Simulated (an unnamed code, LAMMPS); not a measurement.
# Amorphous Zn25Hg15S40 (80 atoms): cheaper and dearer calculations compared

Aim: see how far forces, energy and pressure of amorphous Zn25Hg15S40 (80 atoms) move when the settings change, and what each change costs. A setting counts as converged where the r.m.s. difference of forces stays under 1 % of the r.m.s. force.

Method: Kohn-Sham DFT, PBE, PAW (set soft_2), plane waves, in the unnamed code.

Report form: the programs' logs are mostly left out.

**1. The structure**

The cell holds 80 atoms: 25 Zn, 15 Hg and 40 S. Its edges and angles: a = 12.129 Å, b = 12.129 Å, c = 12.129 Å, α = 90.0°, β = 90.0°, γ = 90.0°. 80 atoms (25 Zn, 15 Hg, 40 S) placed at random at 5.51 g/cm³, melted at 2500 K for 10 ps at fixed volume with the Stillinger-Weber II-VI potential (Zhou et al., Phys. Rev. B 88, 085309 (2013)). Quenched from 2500 K to 300 K at 3 K/ps and fixed volume, held 5 ps, then minimised at fixed cell.

What the set-up can't give: The quench rate of 3 K/ps far exceeds what a furnace or splat quench reaches, so expect more defects and frozen-in strain than in a real sample. The network of bonds at the start is that of the classical potential that made the cell, and needn't be the one that DFT or experiment would give. Only the Γ point is sampled, in a cell whose shortest periodic width is 12 Å. The levels lack spin–orbit coupling, which is large for the heavy elements here.

**2. Making the structure**

A classical potential supplies the starting structure, since it reaches far longer times than DFT.

This step: classical MD, Stillinger-Weber II-VI potential (Zhou et al., Phys. Rev. B 88, 085309 (2013)) (LAMMPS 22 Jul 2025 - Update 4).

in.lmp reads:

```
# melt-quench of Zn25Hg15S40
units metal
atom_style atomic
boundary p p p
region box block 0 12.1288 0 12.1288 0 12.1288
create_box 3 box
mass 1 65.3800   # Zn
mass 2 200.5920   # Hg
mass 3 32.0600   # S
create_atoms 1 random 25 544596 NULL overlap 2.03 maxtry 2000
create_atoms 2 random 15 544603 NULL overlap 2.03 maxtry 2000
create_atoms 3 random 40 544610 NULL overlap 2.03 maxtry 2000
pair_style sw
pair_coeff * * CdTeZnSeHgS0.sw Zn Hg S
neigh_modify delay 0 every 1 check yes
thermo_style custom step time temp pe press density
thermo_modify norm yes
timestep 0.001
thermo 100
min_style cg
minimize 1e-4 1e-4 200 2000
reset_timestep 0
velocity all create 2500 544597 mom yes dist gaussian
fix lim all nve/limit 0.05
fix lan all langevin 2500 2500 0.1 544598 zero yes
thermo 500
run 1000 post no
unfix lim
unfix lan
thermo 1666
fix md all nvt temp 2500 2500 0.1
run 10000 post no
unfix md
thermo 73333
fix md all nvt temp 2500 300 0.1
run 733333 post no
unfix md
thermo 2500
fix md all nvt temp 300 300 0.1
run 5000 post no
unfix md
thermo 100
min_style cg
minimize 0 1e-3 2000 20000
write_dump all custom glass.dump id type xs ys zs modify sort id
```

The run is started by

```
$ lmp -in in.lmp -log none -nocite
```

**3. Plane-wave single point**

The first run fixes the reference, at a cutoff of 420 eV.

input.yaml reads:

```yaml
crystal:
  lattice:
    - [12.1288, 0.0, 0.0]
    - [0.0, 12.1288, 0.0]
    - [0.0, 0.0, 12.1288]
  atoms:
    - { symbol: Zn, position: [0.28532, 0.42252, 0.32025] }
    - { symbol: Zn, position: [0.21558, 0.66047, 0.50176] }
    - { symbol: Zn, position: [0.96623, 0.5571, 0.33064] }
    - { symbol: Zn, position: [0.44673, 0.21633, 0.91305] }
    - { symbol: Zn, position: [0.64138, 0.0851, 0.73188] }
    - { symbol: Zn, position: [0.08002, 0.06045, 0.95574] }
    - { symbol: Zn, position: [0.96614, 0.08829, 0.67174] }
    - { symbol: Zn, position: [0.96632, 0.58281, 0.6557] }
[... 68 atom lines left out ...]
    - { symbol: S, position: [0.81406, 0.0731, 0.09873] }
    - { symbol: S, position: [0.04912, 0.92183, 0.31078] }
    - { symbol: S, position: [0.63948, 0.23076, 0.86172] }
    - { symbol: S, position: [0.44519, 0.80811, 0.82394] }
kpoints:
  mp_grid: { grid: [1, 1, 1] }
hamiltonian:
  xc: pbe
scf:
  occupations: { method: fermi_dirac, width: 0.05 }
output:
  forces: true
  stress: true
  populations: intrinsic
  dos:
    method: { smearing: { sigma: 0.15 } }
    de: 0.1
    projected: { site_lists: { Hg: [Hg], S: [S], Zn: [Zn] } }
  eigenvalues: true
  bader: true
  write_density: true
  write_potential: true
  volumetric_format: npy
```

The run is started by

```
$ dft run input.yaml --threads 8 --pin off --max-ram 15872MiB --backend cpu --events-out ev --progress --plain --runs-dir out
```

Run time: 2.9 min. Hardware: 8 threads of Intel Xeon Platinum 8259CL at 2.50GHz (Skylake/Cascade Lake), shared host; peak memory 2.9 GiB; 22 min of CPU time.

Numbers from this run:

```yaml
free_energy: -326287.2278 eV
free_energy_per_atom: -4078.5903 eV/atom
scf_cycles: 18
pressure: 0.1441 GPa
r_m_s_force_component: 0.2919 eV/Å
longest_force: 1.1 eV/Å
fermi_energy: 7.171 eV
levels_partly_filled_by_over_2_per_cent: 3
```

The r.m.s. force component of 0.29 eV/Å and the pressure of 0.14 GPa set the scale for the differences below.

**4. Dispersion D3(BJ)**

Semilocal functionals miss long-range dispersion, so a term for it is added. Such a term doesn't depend on the density, so the levels stay.

This step: Kohn-Sham DFT, PBE+D3(BJ), PAW (set soft_2), plane waves (unnamed code).

input.yaml, the sections that differ from step 3:

```yaml
hamiltonian:
  xc: pbe
  dispersion: d3bj
output:
  forces: true
  stress: true
  populations: intrinsic
  dos:
    method: { smearing: { sigma: 0.1 } }
    de: 0.1
    projected: { site_lists: { Hg: [Hg], S: [S], Zn: [Zn] } }
  eigenvalues: true
# crystal, kpoints, scf: as in step 3
```

Elapsed: 22 s, on 8 threads; peak memory 2.9 GiB.

Forces differ from the reference by 8.5 meV/Å r.m.s., 2.9 % of their size; the pressure by -2.4 GPa.

**5. JTH PAW set (1080 eV)**

Another set of potentials is tried, to see how much of the result hangs on them. The valence count goes from 840 to 720 electrons, so the frozen core changes too. Besides, the cutoff goes from 420 to 1080 eV.

This step: Kohn-Sham DFT, PBE, PAW (jth set), plane waves (unnamed code).

input.yaml, the sections that differ from step 4:

```yaml
hamiltonian:
  xc: pbe
  pseudopotentials: { kind: paw, source: jth }
output:
  forces: true
  stress: true
  populations: true
  dos:
    method: { smearing: { sigma: 0.15 } }
    de: 0.1
    projected: { site_lists: { Hg: [Hg], S: [S], Zn: [Zn] } }
  eigenvalues: true
# crystal, kpoints, scf: as in step 4
```

Elapsed: 1.7 min, on 8 threads; peak memory 11 GiB.

Notices of the run: radial quadrature taken.

Keys that differ from the reference: hamiltonian.pseudopotentials.kind = "paw" and hamiltonian.pseudopotentials.source = "jth".

Forces differ from the reference by 9.0 meV/Å r.m.s., 3.1 % of their size; the pressure by +0.024 GPa.

**6. Cutoff 200 eV**

A lower cutoff means fewer plane waves; the question is what that does to the forces. It goes from 420 to 200 eV.

This step: Kohn-Sham DFT, PBE, PAW (set soft_2), plane waves (unnamed code).

Changes to input.yaml since step 5:

```diff
@@ -11,3 +11,2 @@
   xc: pbe
-  pseudopotentials: { kind: paw, source: jth }
 scf:
@@ -23 +22,3 @@
   eigenvalues: true
+basis:
+  ecutwfc: "200 eV"
```

Wall time 10 s (8 threads); peak memory 1.3 GiB.

The program notes that the cutoff lies under the one recommended for these potentials.

Forces differ from the reference by 73 meV/Å r.m.s., 25 % of their size, far over a tolerance of 1 %; the energy by +4114 meV/atom and the pressure by +0.43 GPa. The setting is coarser than the default on purpose.

**7. Functional r2SCAN (500 eV)**

The meta-GGA r2SCAN uses the kinetic energy density as well as the density and its gradient. Besides, the cutoff goes from 420 to 500 eV.

This step: Kohn-Sham DFT, r2SCAN, PAW (set soft_2), plane waves (unnamed code).

Changes to input.yaml since step 6:

```diff
@@ -10,3 +10,3 @@
 hamiltonian:
-  xc: pbe
+  xc: r2scan
 scf:
@@ -22,3 +22 @@
   eigenvalues: true
-basis:
-  ecutwfc: "200 eV"
```

Run time: 58 s. Hardware: 8 threads; peak memory 5.4 GiB.

Forces differ from the reference by 49 meV/Å r.m.s., 17 % of their size; the pressure by -1.9 GPa.

**8. With scf.n_extra_bands = 4 and scf.occupations.width = 0.01**

Changed here: scf.n_extra_bands = 4 and scf.occupations.width = 0.01.

This step: Kohn-Sham DFT, PBE, PAW (set soft_2), plane waves (unnamed code).

Changes to input.yaml since step 7:

```diff
@@ -10,5 +10,6 @@
 hamiltonian:
-  xc: r2scan
+  xc: pbe
 scf:
-  occupations: { method: fermi_dirac, width: 0.05 }
+  occupations: { method: fermi_dirac, width: 0.01 }
+  n_extra_bands: 4
 output:
```

Wall time 18 s (8 threads); peak memory 2.8 GiB.

Forces differ from the reference by 21 meV/Å r.m.s., 7.1 % of their size, far over a tolerance of 1 %; the energy by +1.1 meV/atom.

**9. All settings compared**

Each row is set against the plane-wave reference (Kohn-Sham DFT, PBE, PAW (set soft_2), plane waves; r.m.s. force component 0.292 eV/Å). Energies are set beside the reference only for runs with its functional, potentials and electron count. The program adds a Pulay correction for the finite basis to its stress, so pressure follows the cutoff otherwise than in a code without one. Times are for 8 threads of Intel Xeon Platinum 8259CL at 2.50GHz (Skylake/Cascade Lake), shared host. The reference's time includes Bader charges and grids, which some other runs skip.

```csv
run,"Δ force, r.m.s. (meV/Å)",share of r.m.s. force (%),Δ energy (meV/atom),Δ pressure (GPa),cycles,time,host memory (GiB)
reference,-,-,-,-,18,2.9 min,2.9
dispersion D3(BJ),8.48,2.90,-,-2.35,18,22 s,2.9
JTH PAW set (1080 eV),9.03,3.09,-,0.0241,23,1.7 min,11
cutoff 200 eV,72.6,24.9,4114,0.426,20,10 s,1.3
functional r2SCAN (500 eV),49.2,16.8,-,-1.92,20,58 s,5.4
scf.n_extra_bands = 4 and scf.occupations.width = 0.01,20.6,7.07,1.11,-0.015,16,18 s,2.8
```

**10. What the reference run shows**

The comparisons rest on this run, so its electronic structure is set out here.

Neighbours are counted within 2.88 Å (S-Zn), 3.02 Å (S-Hg).

Length of the force by element and coordination:

```csv
element,coordination,atoms,mean length of the force (eV/Å),spread,least,most
Hg,all,15,0.474,0.171,0.138,0.768
Hg,3,5,0.496,0.149,0.363,0.768
Hg,4,10,0.464,0.180,0.138,0.718
S,all,40,0.541,0.186,0.239,1.10
S,3,6,0.474,0.211,0.281,0.857
S,4,33,0.558,0.179,0.239,1.10
S,5,1,0.404,0,0.404,0.404
Zn,all,25,0.339,0.163,0.101,0.730
Zn,3,1,0.730,0,0.730,0.730
Zn,4,23,0.321,0.147,0.101,0.696
Zn,5,1,0.380,0,0.380,0.380
```

Intrinsic-atomic-orbital charges by element and coordination:

```csv
element,coordination,atoms,mean charge (e),spread,least,most
Hg,all,15,0.964,0.0584,0.835,1.05
Hg,3,5,0.912,0.0623,0.835,1.03
Hg,4,10,0.990,0.0341,0.935,1.05
S,all,40,-1.13,0.0895,-1.26,-0.913
S,3,6,-0.982,0.0695,-1.11,-0.913
S,4,33,-1.16,0.0636,-1.26,-0.993
S,5,1,-1.07,0,-1.07,-1.07
Zn,all,25,1.23,0.0308,1.09,1.25
Zn,3,1,1.09,0,1.09,1.09
Zn,4,23,1.23,0.0148,1.18,1.25
Zn,5,1,1.23,0,1.23,1.23
```

Bader charges by element and coordination:

```csv
element,coordination,atoms,mean Bader charge (e),spread,least,most
Hg,all,15,0.485,0.0429,0.359,0.535
Hg,3,5,0.452,0.0547,0.359,0.526
Hg,4,10,0.502,0.0212,0.473,0.535
S,all,40,-0.733,0.108,-0.889,-0.487
S,3,6,-0.614,0.0853,-0.777,-0.515
S,4,33,-0.759,0.0951,-0.889,-0.487
S,5,1,-0.610,0,-0.610,-0.610
Zn,all,25,0.882,0.0207,0.814,0.930
Zn,3,1,0.814,0,0.814,0.814
Zn,4,23,0.883,0.0129,0.852,0.905
Zn,5,1,0.930,0,0.930,0.930
```

States in the cell by windows of 1 eV, zero at the Fermi level; the larger projections on atomic orbitals stand beside the total:

```csv
from (eV),to (eV),total,Zn d,S p,Hg d,Zn s,S s
-18,-14,0.0,0.0,0.0,0.0,0.0,0.0
-14,-13,26.2,0.4,0.2,0.5,2.8,21.1
-13,-12,46.5,1.2,0.3,1.1,1.9,40.9
-12,-11,7.3,0.2,0.1,0.2,0.2,6.4
-11,-9,0.0,0.0,0.0,0.0,0.0,0.0
-9,-8,0.9,0.5,0.0,0.3,0.0,0.0
-8,-7,110.2,47.3,11.8,48.3,1.1,0.2
-7,-6,288.2,185.8,11.7,85.6,1.5,2.0
-6,-5,32.0,3.9,14.2,3.6,4.3,1.0
-5,-4,36.3,2.8,20.5,2.7,4.2,1.7
-4,-3,37.4,2.0,28.0,1.7,1.9,1.4
-3,-2,62.5,2.8,53.1,2.3,0.6,0.5
-2,-1,54.1,2.1,46.5,2.3,0.3,0.3
-1,0,18.3,0.4,15.1,0.5,0.4,0.5
0,1,11.6,0.1,6.2,0.2,0.4,0.3
1,2,18.0,0.1,6.3,0.1,1.8,0.7
2,3,20.1,0.0,4.8,0.1,5.9,0.9
3,4,35.2,0.1,6.8,0.1,10.3,1.0
4,5,38.2,0.1,3.6,0.1,4.0,0.3
```

The stored curve holds about 720 of the 840 electrons; the rest, give or take the few that broadening carries across the Fermi level, lie in deeper levels below its range.

The levels nearest the highest filled one (over half full), pooled over k-points and spins:

```csv
level less the highest filled one (eV),occupation
-0.662,2
-0.573,2
-0.499,2
-0.433,2
-0.0273,1.72
0,1.56
0.0937,0.704
0.311,0.014
0.364,0.005
0.661,0
0.85,0
1.01,0
```

Valence density in the ac plane at fractional y = 0.073, with atoms of Zn and Hg and S within 0.2 Å of it. It is the smooth field of the valence electrons, not physical close to the nuclei.

Ten steps, logarithmic in the rise over the least value, from '0' (0 e/Å³) to '9' (25 e/Å³), each cell a mean:
```
2588510000001232210000000000000000
2478411000000111000000000000000001
1222111110000000000000000000000001
1100111111000000000000000000000011
0000011111000000000012210000000011
1000001122210000000147741000000011
3100000246631111211258952100001245
5210001247632233332224431111112489
4211221123311232233111111222211367
1123332110001133332100001222211112
0123333100000012221000001122100000
0012332100000001110000012221000000
0001111100000001110000146653100000
0000011101111111110001368875200000
0000000011233321000000257774100000
0000000012333321000000123431000000
1000000002333321000000001100000122
5200000001222110000000000000001367
6310000001221000001232210000011489
3211110012221000012566421112221245
1112211001221111113677631233332111
0112211000112333212466421232232100
0111110000013323321122111233331000
1233210000012323321000000112210000
```
Columns run along a (12.1 Å), rows up along c (12.1 Å). Atoms in or near the plane, at fractional coordinates: Zn at (0.64, 0.73), Zn at (0.08, 0.96), Zn at (0.97, 0.67), Zn at (0.97, 0.23), Hg at (0.74, 0.42), S at (0.42, 0.03), S at (0.47, 0.63), S at (0.81, 0.10).

Electrostatic potential energy in the ac plane at fractional y = 0.073, with atoms of Zn and Hg and S within 0.2 Å of it. With pseudopotentials it is smooth inside the atoms' cores, unlike the true potential.

Values in eV, 13 rows by 16 columns, each cell a mean:
```
-14 -31  -8  10  11   9   0   2  10  11  11  11  11  11  11   9
  4  -3   5   7  10  11  10  10  11  10  10  11  11  11  11   9
  9  10   9   6   6   9  11  11  10   1  -9   4  11  11  10   9
 -3  10  10  -2 -24  -8   7   1   5 -14 -31  -7   9  10   1 -17
-10   6   4   1 -15  -3  -7 -27 -15   4  -1   5  -2   4  -5 -27
  8  -8 -22   4   9  10   4 -11   0  10  10   8   1   6   9   6
 11   6   0   7  10  11   9   7   9  10   6 -12  -9   8  11  11
 11  11   8   6   7  -4   2   7   9  10  -3 -32 -30   2  11  11
  9  11  10  10  -2 -29 -15   9  10  10   7  -6  -4   9  10   7
-12   9  11  10   6  -3   5  10  10   8   9  10  11  10  -2 -25
 -8   7   9   9  -3  -4   8  10   2 -22 -17   7   4   1  -1 -20
  9   5   6   9   5   3  -5  -2   0 -26 -20   4 -22 -26   1   9
  3  -6   5  10  11   2 -28 -23   6   7   8  10  -2  -7   8  10
```
Columns run along a (12.1 Å; values clipped at the 3rd and 97th percentile), rows up along c (12.1 Å). Atoms in or near the plane, at fractional coordinates: Zn at (0.64, 0.73), Zn at (0.08, 0.96), Zn at (0.97, 0.67), Zn at (0.97, 0.23), Hg at (0.74, 0.42), S at (0.42, 0.03), S at (0.47, 0.63), S at (0.81, 0.10).

Mean intrinsic-atomic-orbital charges: Hg +0.96, S -1.13, Zn +1.23 e. Mean Bader charges: Hg +0.49, S -0.73, Zn +0.88 e. Within 0.4 eV of the Fermi level the largest share is S p (78 % of the projected weight).

**11. Structure statistics**

Bonds and neighbours are counted at the geometry of the runs.

Density 5.51 g/cm³, 22.30 Å³ an atom.

Pair distribution functions g(r), in bins of 0.2 Å:

```csv
r (Å),total,S-S,S-Zn,S-Hg,Zn-Zn,Zn-Hg,Hg-Hg
2.20,0.04,0.00,0.14,0.00,0.00,0.00,0.00
2.40,3.69,0.00,11.55,0.39,0.00,0.00,0.00
2.60,1.60,0.00,0.65,7.27,0.00,0.27,0.00
2.80,0.32,0.11,0.00,1.54,0.00,0.00,0.00
3.00,0.17,0.20,0.08,0.52,0.00,0.00,0.00
3.20,0.34,0.51,0.00,0.45,0.00,0.18,3.04
3.40,0.34,0.45,0.12,0.00,0.60,0.96,0.53
3.60,1.42,2.84,0.38,0.46,2.96,1.29,1.94
3.80,1.68,2.83,0.64,0.40,4.39,1.80,1.71
4.00,1.79,2.83,0.53,0.66,3.29,3.44,1.98
4.20,1.53,1.65,1.16,1.34,1.81,1.96,2.85
4.40,1.15,1.06,1.39,1.11,1.06,0.98,0.65
4.60,0.85,0.38,1.25,1.18,0.10,0.80,1.20
4.80,0.80,0.54,1.05,1.13,0.39,0.50,0.81
5.00,0.78,0.46,1.11,0.95,0.36,0.61,1.01
5.20,0.66,0.49,0.81,1.09,0.00,0.56,0.23
5.40,0.62,0.52,0.73,0.81,0.31,0.46,0.65
5.60,0.90,0.45,1.71,0.68,0.51,0.48,0.60
5.80,1.14,0.71,1.70,1.29,0.94,0.62,0.55
6.00,1.08,0.89,1.22,1.34,1.39,0.63,0.53
```

Bonds by pair of elements; cutoffs follow the first minimum of g(r), held within bounds set by covalent radii, and pairs that aren't listed don't count as bonded:

```csv
pair A-B,cutoff (Å),bonds,mean length (Å),spread (Å),shortest (Å),B about A,A about B
S-Zn,2.88,100,2.4,0.06,2.29,2.5,4
S-Hg,3.02,55,2.63,0.109,2.47,1.38,3.67
```

How many atoms have how many bonded neighbours:

```csv
element,mean,3,4,5
Hg,3.67,5,10,0
S,3.88,6,33,1
Zn,4,1,23,1
```

Rings of the network by King's shortest-path rule, up to 12 atoms, one path for each pair of neighbours; H, halogens, alkali and alkaline-earth atoms are left out, and the last column divides by all other atoms, bonded or not:

```csv
ring size (atoms),rings,per network atom
4,4,0.05
6,127,1.59
8,25,0.312
10,1,0.012
```

First main peaks of g(r), for some of the pairs, lie near 2.4 Å (S-Zn), 2.6 Å (S-Hg), 3.8 Å (Zn-Zn), 4.0 Å (Zn-Hg) and 3.2 Å (Hg-Hg). Counting bonds as in the table, 67 % of Hg atoms have 4, 82 % of S atoms have 4 and 92 % of Zn atoms have 4 bonded neighbours. Rings of 6 atoms are the most common (81 % of those counted); sizes run from 4 to 10.

Local excerpt of 9 atoms (numbers count through the whole input) about Zn4, which has 3 bonded neighbours where the commonest count for Zn is 4; x, y, z are measured from there.

```csv
atom,x,y,z,distance (Å),bonds,intrinsic-atomic-orbital charge (e),Fx,Fy,Fz (eV/Å)
Zn4,0.00,0.00,0.00,0.00,3,1.09,0.11,-0.68,-0.24
S43,-0.30,-1.86,1.48,2.40,4,-1.16,-0.17,0.26,-0.48
S79,2.34,0.18,-0.62,2.43,4,-1.10,-0.36,0.28,0.28
S57,-1.80,0.65,-1.62,2.51,4,-1.20,0.32,0.27,0.66
Hg36,-1.15,2.07,1.13,2.63,3,0.90,-0.45,0.50,0.37
Zn5,2.36,-1.59,-2.20,3.60,4,1.23,0.12,-0.19,-0.09
Zn17,-2.01,-1.39,-2.65,3.60,4,1.23,-0.16,-0.08,-0.35
Zn9,-1.70,-0.96,3.16,3.71,4,1.23,-0.19,0.16,0.08
S63,-0.63,1.18,3.47,3.72,4,-1.12,-0.46,0.05,-0.34
```

The column of bonds counts only the pairs S-Zn within 2.88 Å, S-Hg within 3.02 Å; other neighbours, such as metal atoms beside each other in a compound, aren't counted, and periodic images can show an atom twice.

**12. Summary of results**

```yaml
free_energy_per_atom: -4078.5903 eV/atom
pressure: 0.1441 GPa
r_m_s_force_component: 0.2919 eV/Å
wall_time_of_the_6_dft_runs: 6.3 min
```

**Reading.** No finished run tests a higher cutoff or a denser k-mesh on its own, so convergence there is open, and in a cell without a clear gap sampling can be the largest error. Of the numerical variants, scf.n_extra_bands = 4 and scf.occupations.width = 0.01 (7.1 %) and cutoff 200 eV (25 %) lie over 1 %. Among the changes of functional, dispersion, potentials or spin set against this reference, functional r2SCAN (500 eV) moves the forces most, by 49 meV/Å r.m.s. (17 %).

Counting bands leaves a spacing of only 0.094 eV (at Γ alone), which the smearing bridges: 3 levels are partly filled by over 2 %, so a gap, if any, is small at this level. Counting bonds as in the table, 67 % of Hg atoms have 4, 82 % of S atoms have 4 and 92 % of Zn atoms have 4 bonded neighbours.

**Limits.** The geometry was minimised with a classical potential after classical dynamics and isn't relaxed at this level: its force components are 0.29 eV/Å r.m.s.

[Logs are printed without paths, hosts, clocks, repeated set-up lines and the standing remarks that a program may print on its own settings, such as how far it seeks lower states.]

[Hosts, paths, dates, database ids (printed as entryN), source tags and the programs' standing remarks are cut or masked in the printed files.]
